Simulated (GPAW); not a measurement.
## TlBr (Pm-3m): G0W0 with GPAW, start to end

Wanted: ground state, empty states, screening and self-energy for TlBr (Pm-3m).

Main program and level: GPAW 26.7.0; PBE and many-body steps on it, plane waves.

## (1) Set-up

Symmetry: Pm-3m, No. 221, cubic system. Conventional cell: a = 3.980 Å, b = 3.980 Å, c = 3.980 Å, α = 90.00°, β = 90.00°, γ = 90.00°. Nearest to Tl lie 8 Br at 3.45 Å. Nearest to Br lie 8 Tl at 3.45 Å. Farther neighbours and most contacts between anions are not listed.

The cell and positions come from the Crystallography Open Database and are kept as given unless a step says otherwise. Spin-orbit coupling is left out unless a step names it.

## (2) Ground state

This step: GPAW 26.7.0; DFT, PBE, plane waves, PAW.

The ground-state density comes first.

File run.py:

```python
import json
import numpy as np
from gpaw.mpi import world
from ase import Atoms
from gpaw import GPAW, PW, FermiDirac

atoms = Atoms(['Tl', 'Br'],
    cell=[[3.9800000000, 0.0000000000, 0.0000000000],
      [0.0000000000, 3.9800000000, 0.0000000000],
      [0.0000000000, 0.0000000000, 3.9800000000]],
    scaled_positions=[[0.0000000000, 0.0000000000, 0.0000000000],
      [0.5000000000, 0.5000000000, 0.5000000000]],
    pbc=(True, True, True))
calc = GPAW(mode=PW(450),
    xc='PBE',
    kpts={'size': (6, 6, 6), 'gamma': True},
    occupations=FermiDirac(0.001),
    nbands=-7,
    convergence={'density': 1e-6, 'bands': -3},
    maxiter=100,
    txt='gs.txt')
atoms.calc = calc
res = {'energy': atoms.get_potential_energy()}
kpts = calc.get_ibz_k_points()
res['kpts'] = kpts
res['eigenvalues'] = [calc.get_eigenvalues(kpt=k) for k in range(len(kpts))]
res['n_electrons'] = calc.get_number_of_electrons()
calc.write('gs.gpw')

if world.rank == 0:
    with open('result.json', 'w') as f:
        json.dump(res, f, default=lambda x: x.tolist())
```

Command:

```bash
$ mpirun -n 4 gpaw python run.py
```

Numbers of over 12 decimals in the logs are rounded to 6 here.

The program printed:

```text
__  _  _
 | _ |_)|_||  |
 |__||  | ||/\| - 26.7.0

Input parameters:
  mode=PW(ecut=450.000000),
  convergence={'density': 1e-06, 'bands': -3},
  kpts=MonkhorstPack(size=(6, 6, 6), gamma=True),
  maxiter=100,
  nbands=-7,
  occupations=Occupations(name='fermi-dirac', width=0.001, fixmagmom=False),
  xc=XC(name='PBE')
  [... matrices ...]
Diagonalizing LCAO Hamiltonian
Converting LCAO to pw mode
   .---------.
  /|         |
 * |         |
 | |   Br    |
 | |         |
 | .---------.
 |/         /
 Tl--------*

Atoms  # Å, Bohr magnetons
|   | symbol |        x |        y |        z |    initial magnetic moments |
| 0 |     Tl | 0.000000 | 0.000000 | 0.000000 | ( 0.0000,  0.0000,  0.0000) |
| 1 |     Br | 1.990000 | 1.990000 | 1.990000 | ( 0.0000,  0.0000,  0.0000) |

Unit cell  # Å
| periodic |        x |        y |        z |  lengths |    angles |
|      yes | 3.980000 | 0.000000 | 0.000000 | 3.980000 | 90.000000 |
|      yes | 0.000000 | 3.980000 | 0.000000 | 3.980000 | 90.000000 |
|      yes | 0.000000 | 0.000000 | 3.980000 | 3.980000 | 90.000000 |

Number of symmetries: 48
Symmetry operations  # r_c * U_cc + t_c -> r_c
|    | kind |            matrix            |
|  0 |  E   |  1, 0, 0,  0, 1, 0,  0, 0, 1 |
|  1 |  σ   |  1, 0, 0,  0, 1, 0,  0, 0,-1 |
|  2 |  σ   |  1, 0, 0,  0, 0, 1,  0, 1, 0 |
|  3 |  C4  |  1, 0, 0,  0, 0, 1,  0,-1, 0 |
|  4 |  C4  |  1, 0, 0,  0, 0,-1,  0, 1, 0 |
|  5 |  σ   |  1, 0, 0,  0, 0,-1,  0,-1, 0 |
|  6 |  σ   |  1, 0, 0,  0,-1, 0,  0, 0, 1 |
|  7 |  C2  |  1, 0, 0,  0,-1, 0,  0, 0,-1 |
|  8 |  σ   |  0, 1, 0,  1, 0, 0,  0, 0, 1 |
|  9 |  C2  |  0, 1, 0,  1, 0, 0,  0, 0,-1 |
| 10 |  C3  |  0, 1, 0,  0, 0, 1,  1, 0, 0 |
| 11 |  S6  |  0, 1, 0,  0, 0, 1, -1, 0, 0 |
| 12 |  S6  |  0, 1, 0,  0, 0,-1,  1, 0, 0 |
| 13 |  C3  |  0, 1, 0,  0, 0,-1, -1, 0, 0 |
| 14 |  C4  |  0, 1, 0, -1, 0, 0,  0, 0, 1 |
| 15 |  S4  |  0, 1, 0, -1, 0, 0,  0, 0,-1 |
| 16 |  C3  |  0, 0, 1,  1, 0, 0,  0, 1, 0 |
| 17 |  S6  |  0, 0, 1,  1, 0, 0,  0,-1, 0 |
| 18 |  σ   |  0, 0, 1,  0, 1, 0,  1, 0, 0 |
| 19 |  C4  |  0, 0, 1,  0, 1, 0, -1, 0, 0 |
| 20 |  C2  |  0, 0, 1,  0,-1, 0,  1, 0, 0 |
| 21 |  S4  |  0, 0, 1,  0,-1, 0, -1, 0, 0 |
| 22 |  S6  |  0, 0, 1, -1, 0, 0,  0, 1, 0 |
| 23 |  C3  |  0, 0, 1, -1, 0, 0,  0,-1, 0 |
| 24 |  S6  |  0, 0,-1,  1, 0, 0,  0, 1, 0 |
| 25 |  C3  |  0, 0,-1,  1, 0, 0,  0,-1, 0 |
| 26 |  C4  |  0, 0,-1,  0, 1, 0,  1, 0, 0 |
| 27 |  σ   |  0, 0,-1,  0, 1, 0, -1, 0, 0 |
| 28 |  S4  |  0, 0,-1,  0,-1, 0,  1, 0, 0 |
| 29 |  C2  |  0, 0,-1,  0,-1, 0, -1, 0, 0 |
| 30 |  C3  |  0, 0,-1, -1, 0, 0,  0, 1, 0 |
| 31 |  S6  |  0, 0,-1, -1, 0, 0,  0,-1, 0 |
| 32 |  C4  |  0,-1, 0,  1, 0, 0,  0, 0, 1 |
| 33 |  S4  |  0,-1, 0,  1, 0, 0,  0, 0,-1 |
| 34 |  S6  |  0,-1, 0,  0, 0, 1,  1, 0, 0 |
| 35 |  C3  |  0,-1, 0,  0, 0, 1, -1, 0, 0 |
| 36 |  C3  |  0,-1, 0,  0, 0,-1,  1, 0, 0 |
| 37 |  S6  |  0,-1, 0,  0, 0,-1, -1, 0, 0 |
| 38 |  σ   |  0,-1, 0, -1, 0, 0,  0, 0, 1 |
| 39 |  C2  |  0,-1, 0, -1, 0, 0,  0, 0,-1 |
| 40 |  σ   | -1, 0, 0,  0, 1, 0,  0, 0, 1 |
| 41 |  C2  | -1, 0, 0,  0, 1, 0,  0, 0,-1 |
| 42 |  C2  | -1, 0, 0,  0, 0, 1,  0, 1, 0 |
| 43 |  S4  | -1, 0, 0,  0, 0, 1,  0,-1, 0 |
| 44 |  S4  | -1, 0, 0,  0, 0,-1,  0, 1, 0 |
| 45 |  C2  | -1, 0, 0,  0, 0,-1,  0,-1, 0 |
| 46 |  C2  | -1, 0, 0,  0,-1, 0,  0, 0, 1 |
| 47 |  i   | -1, 0, 0,  0,-1, 0,  0, 0,-1 |

BZ-sampling:
  Number of BZ points: 216
  Number of IBZ points: 20

  Monkhorst-Pack size: [6, 6, 6]
  Monkhorst-Pack shift: [0.083333, 0.083333, 0.083333]

K-points  # in reciprocal-cell coordinates
|     |                                coordinates |     weight |
|   0 | (  0.00000000,   0.00000000,   0.00000000) | 0.00462963 |
|   1 | (  0.16666667,   0.00000000,   0.00000000) | 0.02777778 |
|   2 | (  0.16666667,   0.16666667,   0.00000000) | 0.05555556 |
|   3 | (  0.16666667,   0.16666667,   0.16666667) | 0.03703704 |
|   4 | (  0.33333333,   0.00000000,   0.00000000) | 0.02777778 |
|   5 | (  0.33333333,   0.16666667,   0.00000000) | 0.11111111 |
|   6 | (  0.33333333,   0.16666667,   0.16666667) | 0.11111111 |
|   7 | (  0.33333333,   0.33333333,   0.00000000) | 0.05555556 |
|   8 | (  0.33333333,   0.33333333,   0.16666667) | 0.11111111 |
|   9 | (  0.33333333,   0.33333333,   0.33333333) | 0.03703704 |
| ... |                                            |            |
|  19 | (  0.50000000,   0.50000000,   0.50000000) | 0.00462963 |

Plane wave coefficients: 1406
Cutoff: 450.000000 eV

Spin-components: 1 (collinear spins)
Bands:           17
Projectors:      11
Spin-degeneracy: 2
Datatype:        complex128

  Storage: CPU
  Wave functions: 7_382_080 bytes (1_845_520 per core)
  Projectors: 9_553_280 bytes (2_388_320 per core)
  [... matrices ...]
Parallelization:
  kpt:    4
  domain: 1
  band:   1

Density:
  Valence electrons: 20.0
  Components: 1
  Grid points: [20 20 20]
  Charge: 0.0  # |e|

Potential:
  Grid points: [20 20 20]

species:
  Tl:
    name:    Thallium
    Z:       81.0
    valence: 13
    core:    68
    charge:  0.0  # [|e|]
    compensation charges:
      type: gauss
      rc: 0.38  # [Å]
      lmax: 2
    cutoffs:
      filter: 2.11  # [Å]
      core: 2.55  # [Å]
    projectors
    | kind |    occ | energy [eV] | rcut [Å] |
    |   6s |  2.000 |      -9.493 |    1.212 |
    |   6p |  1.000 |      -2.379 |    1.270 |
    |   5d | 10.000 |     -15.517 |    1.191 |
    |    s |        |      17.718 |    1.212 |
    |    p |        |      24.832 |    1.270 |
    |    d |        |      11.695 |    1.191 |

    Using partial waves for Tl as LCAO basis

  Br:
    name:    Bromine
    Z:       35.0
    valence: 7
    core:    28
    charge:  0.0  # [|e|]
    compensation charges:
      type: gauss
      rc: 0.35  # [Å]
      lmax: 2
    cutoffs:
      filter: 1.98  # [Å]
      core: 2.38  # [Å]
    projectors
    | kind |    occ | energy [eV] | rcut [Å] |
    |   4s |  2.000 |     -20.121 |    1.111 |
    |   4p |  5.000 |      -7.861 |    1.111 |
    |    s |        |       7.091 |    1.111 |
    |    p |        |      19.351 |    1.111 |
    |    d |        |       0.000 |    1.111 |

    Using partial waves for Br as LCAO basis

Reference energy: -620947.228001  # eV

eigensolver:
  PPCG
  Converge bands: -3
  niter=2

density mixing:
  MSR1-Mixer
  Pratt-step length: 0.05
  Maximum mixing coefficient: 0.75
  Old densities: 10
  SVD Regularization: 0.005
  Good broyden scale: 1.0
  Trust region scale: 1.0
  Backstep threshold: 4.0
  History deletion threshold: 6.0
  Fourier metric: weight=20.0, sigma=0.015

occupation numbers:
  Fermi-Dirac:
    width: 0.0010  # eV

poisson solver:
  ecut: 3600.000000  # eV

xc functional:
  name: PBE with 2 nearest neighbor stencil

Initialization done in: 1.708 s

convergence criteria:
- Maximum integral of absolute [dens]ity change: 1e-06 electrons / valence electron
- Maximum [total energy] change in last 3 cyles: 0.0005 eV / valence electron
- Maximum integral of absolute [eigenst]ate change: 4e-08 eV^2 / valence electron
maximum number of iterations: 100

SCF iterations
|iter     |     time |      energy | eigst |  dens |
|iter:   1|  |   -5.966665 | +1.35 |       |
|iter:   2|  |   -5.915345 | +0.17 | -1.36 |
|iter:   3|  |   -5.725347 | -0.73 | -1.40 |
|iter:   4|  |   -5.725189 | -2.68 | -1.97 |
|iter:   5|  |   -5.725538c| -4.28 | -2.38 |
|iter:   6|  |   -5.725566c| -5.74 | -3.22 |
|iter:   7|  |   -5.725570c| -6.73 | -3.72 |
|iter:   8|  |   -5.725570c| -7.95c| -4.64 |
|iter:   9|  |   -5.725570c| -8.03c| -5.23 |
|iter:  10|  |   -5.725570c| -8.84c| -5.99 |
|iter:  11|  |   -5.725570c| -9.32c| -6.74c|

Converged in 11 steps
SCF loop duration: 1.474 s (0.134 s/step)
Energy contributions relative to reference atoms: (reference = -620947.228001)
  [... matrices ...]
Energy contributions:
  Kinetic:          13.714409
  Coulomb:         -14.036950
  Zero:              0.053438
  External:          0.000000
  Xc:               -5.456467
  Entropy:          -0.000000
  Spinorbit:         0.000000
  ----------------------------
  Free energy:      -5.725570
  Extrapolated:     -5.725570

dipole moment: (-16.492910, -16.492910, -16.492910)  # |e|*Ang

Fermi level: 4.020
Eigenvalues  # (at kpt = [0.000, 0.000, 0.000])
| band index |      eig [eV] | occ [0-2] |
|          0 |       -10.580 |     2.000 |
|        ... |               |           |
|          2 |        -6.948 |     2.000 |
|          3 |        -6.774 |     2.000 |
|          4 |        -6.774 |     2.000 |
|          5 |        -6.774 |     2.000 |
|          6 |        -1.454 |     2.000 |
|          7 |         1.839 |     2.000 |
|          8 |         1.839 |     2.000 |
|          9 |         1.839 |     2.000 |
|         10 |        10.163 |     0.000 |
|         11 |        10.163 |     0.000 |
|         12 |        10.334 |     0.000 |
|         13 |        10.334 |     0.000 |
|         14 |        10.334 |     0.000 |
|         15 |        14.352 |     0.000 |
|         16 |        16.611 |     0.000 |

Gap: 1.811 eV
Transition (v -> c):
  (s=0, k=10, n=9, [0.50, 0.00, 0.00]) -> (s=0, k=10, n=10, [0.50, 0.00, 0.00])
No difference between direct/indirect transitions
# Writing to gs.gpw (mode='')
  [... matrices ...]
```

It took 4.9 s on 4 MPI ranks of Intel Xeon Platinum 8375C at 2.90GHz (Ice Lake), shared host; peak memory 0.63 GiB.

Numbers from this step:

| Property | Result |
| --- | --- |
| total energy | -5.726 eV |
| gap | 1.811 eV |
| k of the valence top | 0.5, 0, 0 |
| k of the conduction bottom | 0.5, 0, 0 |
| least direct gap | 1.811 eV |

The gap is direct, at (0.500, 0.000, 0.000).

## (3) Empty states on the mesh, 4×4×4 mesh, 341 bands

The sums over transitions need many empty states on a uniform mesh; this step solves for them.

File run.py:

```python
import json
import numpy as np
from gpaw.mpi import world
from gpaw import GPAW

calc = GPAW('gs.gpw').fixed_density(kpts={'size': (4, 4, 4), 'gamma': True},
    parallel={'domain': 1, 'band': 1},
    txt='nscf.txt')
calc.diagonalize_full_hamiltonian(nbands=341)
calc.write('full.gpw', mode='all')
res = {}
kpts = calc.get_ibz_k_points()
res['kpts'] = kpts
res['eigenvalues'] = [calc.get_eigenvalues(kpt=k) for k in range(len(kpts))]
res['n_electrons'] = calc.get_number_of_electrons()

if world.rank == 0:
    with open('result.json', 'w') as f:
        json.dump(res, f, default=lambda x: x.tolist())
```

Command:

```bash
$ mpirun -n 4 gpaw python run.py
```

The program printed:

```text
Diagonalizing LCAO Hamiltonian
Converting LCAO to pw mode
convergence criteria:
- Maximum integral of absolute [eigenst]ate change: 4e-08 eV^2 / valence electron
maximum number of iterations: 100

SCF iterations
|iter     |     time |      energy | eigst |  dens |
|iter:   1|  |             | +1.07 |       |
|iter:   2|  |             | +0.19 |       |
|iter:   3|  |             | -0.20 |       |
[...]
|iter:   7|  |             | -5.45 |       |
|iter:   8|  |             | -6.47 |       |
|iter:   9|  |             | -7.52c|       |
SCF steps: 9
  __  _  _
 | _ |_)|_||  |
 |__||  | ||/\| - 26.7.0

Input parameters:
  mode=PW(ecut=450.000000),
  convergence={'density': 1e-06, 'bands': -3},
  gpts=array([20, 20, 20]),
  kpts=MonkhorstPack(size=(4, 4, 4), gamma=True),
  maxiter=100,
  nbands=17,
  occupations=Occupations(name='fermi-dirac', width=0.001, fixmagmom=False),
  parallel={'domain': 1, 'band': 1},
  xc=XC(name='PBE')
Matrix size: 1357x1357
# Writing to full.gpw (mode='all')
  [... matrices ...]

timing:  # [seconds]
  Total: 5.176  # ━━━━━━━━━━━━━━━━━━━━━━━━━━━━━━━━━━━━━━━━━━━━━━━━━━━━━━━━━━━
```

Run time: 9.3 s. Hardware: 4 MPI ranks; peak memory 1.3 GiB.

Numbers from this step:

* gap: 1.811 eV
* k of the valence top: 0.5, 0, 0
* k of the conduction bottom: 0.5, 0, 0
* least direct gap: 1.811 eV
* k points computed: 10
* lowest point of the top converged band, above the valence top: 163.8196 eV

On this mesh the gap is 1.811 eV.

## (4) Screening and self-energy, 4×4×4 mesh, 331 bands, screening to 175 eV

G0W0 replaces the xc potential by the self-energy, built once from these orbitals. Only a window of levels is corrected, while the sums run over the empty bands that the input names.

This step: G0W0 on PBE, plane waves, PAW.

File run.py:

```python
import json
import numpy as np
from gpaw.mpi import world
from gpaw.response.g0w0 import G0W0

gw = G0W0('full.gpw',
    filename='gw',
    kpts=[0, 4],
    bands=(8, 12),
    ecut=175,
    nbands=331,
    integrate_gamma='WS',
    ppa=True)
gw.calculate()
res = {mode: {k: v for k, v in r.items() if k != 'sigma_eskwn'}
       for mode, r in gw.all_results.items()}

if world.rank == 0:
    with open('result.json', 'w') as f:
        json.dump(res, f, default=lambda x: x.tolist())
```

Command:

```bash
$ mpirun -n 4 gpaw python run.py
```

The program printed:

```text
Using integrator: PointIntegrator
FrequencyGridDescriptor(from 0.000+0.000j to 0.000+27.211j eV, 2 points)
Nonperiodic BCs:  [False False False]
Using integrator: PointIntegrator
FrequencyGridDescriptor(from 0.000+0.000j to 0.000+27.211j eV, 2 points)
Nonperiodic BCs:  [False False False]
  ___  _ _ _
 |   || | | |
 | | || | | |
 |__ ||_____|
 |___|

BZ k-points: Symmetries present (total): 48

  [... matrices ...]
64 k-points: 4 x 4 x 4 Monkhorst-Pack grid + [1/8,1/8,1/8]
10 k-points in the irreducible part of the Brillouin zone
       k-points in crystal coordinates                weights
   0:     0.00000000    0.00000000    0.00000000          1/64
   1:     0.25000000    0.00000000    0.00000000          6/64
   2:     0.25000000    0.25000000    0.00000000         12/64
   3:     0.25000000    0.25000000    0.25000000          8/64
   4:     0.50000000    0.00000000    0.00000000          3/64
   5:     0.50000000    0.25000000    0.00000000         12/64
   6:     0.50000000    0.25000000    0.25000000         12/64
   7:     0.50000000    0.50000000    0.00000000          3/64
   8:     0.50000000    0.50000000    0.25000000          6/64
   9:     0.50000000    0.50000000    0.50000000          1/64

Distributing spins, k-points and bands (1 x 2 x 4) over 4 processes
Number of blocks: 1

Quasi particle states:
k-points (IBZ indices): [0, 4]
Band range: (8, 12)
  [... matrices ...]
Computational parameters:
Plane wave cut-off: 175 eV
Number of bands: 331
Coulomb cutoff: None
Broadening: 0.1 eV

fxc modes: GW
Kernel: RPA
Using Godby-Needs plasmon-pole approximation:
  Fitting energy: i*E0, E0 = 1.000 Hartree
Summing all q:

Calculating screened Coulomb potential
No Coulomb truncation
FrequencyGridDescriptor(from 0.000+0.000j to 0.000+27.211j eV, 2 points)
Removing empty qpoint cache files...

Calculating chi0 body with:
    Ground state adapter containing:
    Number of spins: 1
    Number of kpoints: 64
    Number of irreducible kpoints: 10
    Number of completely occupied states: 10
    Number of partially occupied states: 10
    Occupied states memory: 1.220703125 M / cpu

    Linear response parametrization:
    q_c: [0.0, 0.0, 0.0]
    Number of frequency points: 2
    Planewave cutoff: 175.0
    Number of bands: 331
    Number of planewaves: 341
    Broadening (eta): 1e-06
    comm.size: 4
    kncomm.size: 4
    blockcomm.size: 1

    Memory estimate of potentially large arrays:
        chi0_wGG: 3.548615 M / cpu
Integrating chi0 body.

Symmetries of q_c:
    Direct symmetries (Uq -> q): 48
    Indirect symmetries (TUq -> q): 0
In total 48 allowed symmetries.

  [... matrices ...]
10 groups of equivalent kpoints. 84.375% reduction.

Integral kind: response function
Integrating chi0 head and wings.

Symmetries of q_c:
    Direct symmetries (Uq -> q): 48
    Indirect symmetries (TUq -> q): 0
In total 48 allowed symmetries.

  [... matrices ...]
10 groups of equivalent kpoints. 84.375% reduction.

Integral kind: response function wings

Calculating chi0 body with:
    Ground state adapter containing:
    Number of spins: 1
    Number of kpoints: 64
    Number of irreducible kpoints: 10
    Number of completely occupied states: 10
    Number of partially occupied states: 10
    Occupied states memory: 1.220703125 M / cpu

    Linear response parametrization:
[... the further q-points ...]

Results:
f:      Occupation numbers
eps:     KS-eigenvalues [eV]
vxc:     KS vxc [eV]
exx:     Exact exchange [eV]
sigma:   Self-energies [eV]
dsigma:  Self-energy derivatives
Z:       Renormalization factors
qp:      QP-energies [eV]

k-point 0 (0): (0.000, 0.000, 0.000)                GW
band       f     eps     vxc     exx   sigma  dsigma       Z      qp
                                                                   GW
   8   1.000   1.839 -15.021 -18.730   2.320  -0.280   0.781   0.753
   9   1.000   1.839 -15.021 -18.730   2.320  -0.280   0.781   0.753
  10   0.000  10.163  -9.274  -5.135  -4.085  -0.218   0.821  10.208
  11   0.000  10.163  -9.274  -5.135  -4.085  -0.218   0.821  10.208

k-point 1 (4): (0.500, 0.000, 0.000)                GW
band       f     eps     vxc     exx   sigma  dsigma       Z      qp
                                                                   GW
   8   1.000   2.341 -16.115 -19.673   2.232  -0.277   0.783   1.302
   9   1.000   3.171 -16.654 -18.881   1.092  -0.252   0.798   2.266
  10   0.000   4.983 -10.224  -6.880  -3.210  -0.209   0.827   5.093
  11   0.000   8.878 -11.053  -6.604  -3.927  -0.220   0.820   9.306
```

Elapsed: 3.1 min, on 4 MPI ranks; peak memory 1.4 GiB.

This step gave:

- G0W0 gap on the points computed: 2.827 eV
- least direct G0W0 gap on the computed points: 2.827 eV
- Z at the valence top: 0.7984
- Z at the conduction bottom: 0.8270
- starting gap on the mesh: 1.811 eV
- k of the valence top: 0.5, 0, 0
- k of the conduction bottom: 0.5, 0, 0

The gap on the mesh goes from 1.81 eV to 2.83 eV, a correction of +1.02 eV.

Limits: finite bands, cutoff and mesh; no spin-orbit coupling; coarse k mesh. v1 is the top filled band, c1 the lowest empty one. The levels before and after the correction (eV, zero at the valence-band top of each column):

|  | conduction bottom | valence top |
| --- | --- | --- |
| Kohn-Sham | 1.81 | 0.00 |
| G0W0 | 2.83 | 0.00 |

|  | level | energy (eV) |
| --- | --- | --- |
| Kohn-Sham | (0.5 0 0) v2 | -0.831 |
| Kohn-Sham | (0.5 0 0) v1 | 0.000 |
| Kohn-Sham | (0.5 0 0) c1 | 1.811 |
| Kohn-Sham | (0.5 0 0) c2 | 5.706 |
| G0W0 | (0.5 0 0) v2 | -0.964 |
| G0W0 | (0.5 0 0) v1 | 0.000 |
| G0W0 | (0.5 0 0) c1 | 2.827 |
| G0W0 | (0.5 0 0) c2 | 7.040 |

## (5) Where the time went

Times are wall times on 4 MPI ranks of Intel Xeon Platinum 8375C at 2.90GHz (Ice Lake), shared host, good to a factor of about two.

| step | time | share | memory (GiB) |
| --- | --- | --- | --- |
| ground state | 4.9 s | 2 % | 0.63 |
| empty states on the mesh | 9.3 s | 5 % | 1.3 |
| screening and self-energy | 3.1 min | 93 % | 1.4 |

## (6) What came out

```yaml
pbe_gap: 1.81 eV, direct
g0w0_gap_on_the_mesh: 2.83 eV
gw_settings: 4×4×4 mesh, 331 bands, screening to 175 eV, Godby-Needs plasmon pole
known_limits: not at the basis limit; no spin-orbit coupling; coarse k mesh
```

G0W0 moves the gap on the mesh from 1.81 eV to 2.83 eV (+1.02 eV), with Z of 0.80 and 0.83 at the edges. Only 2 of the mesh's irreducible points were corrected, so a valley elsewhere could overtake. The dearest step here is «screening and self-energy». Bands and cutoff are finite, so the gap is not at the basis limit. The miss can reach some tenths of an eV and take either sign; the mesh is an error of its own. These stock PAW sets were not made for GW; the filled d or f shell of Br lies in the frozen core, which bears on start and correction. In the G0W0 run levels were corrected at 2 k points alone, so a gap called «on the mesh» is the least over those, and an edge elsewhere would be missed. The 4×4×4 mesh is coarse for this cell, which bears on the long-range parts of exchange and screening. Where an edge is built on 6p states of lead, bismuth or thallium, scalar-relativistic gaps usually stand too wide, by a few tenths to over one eV. The many-body steps are scalar-relativistic: spin-orbit coupling is not in them.

[Paths, hosts, dates, memory and timing lines, banners, echoed tables and standing remarks are left out of the program output.]

[Logs are printed without paths, hosts, clocks, repeated set-up lines and the standing remarks that a program may print on its own settings, such as how far it seeks lower states.]

[Runs of the session that timed out or met a known fault of the program may be left out.]

[Hosts, paths, dates, database ids (printed as entryN), source tags and the programs' standing remarks are cut or masked in the printed files.]
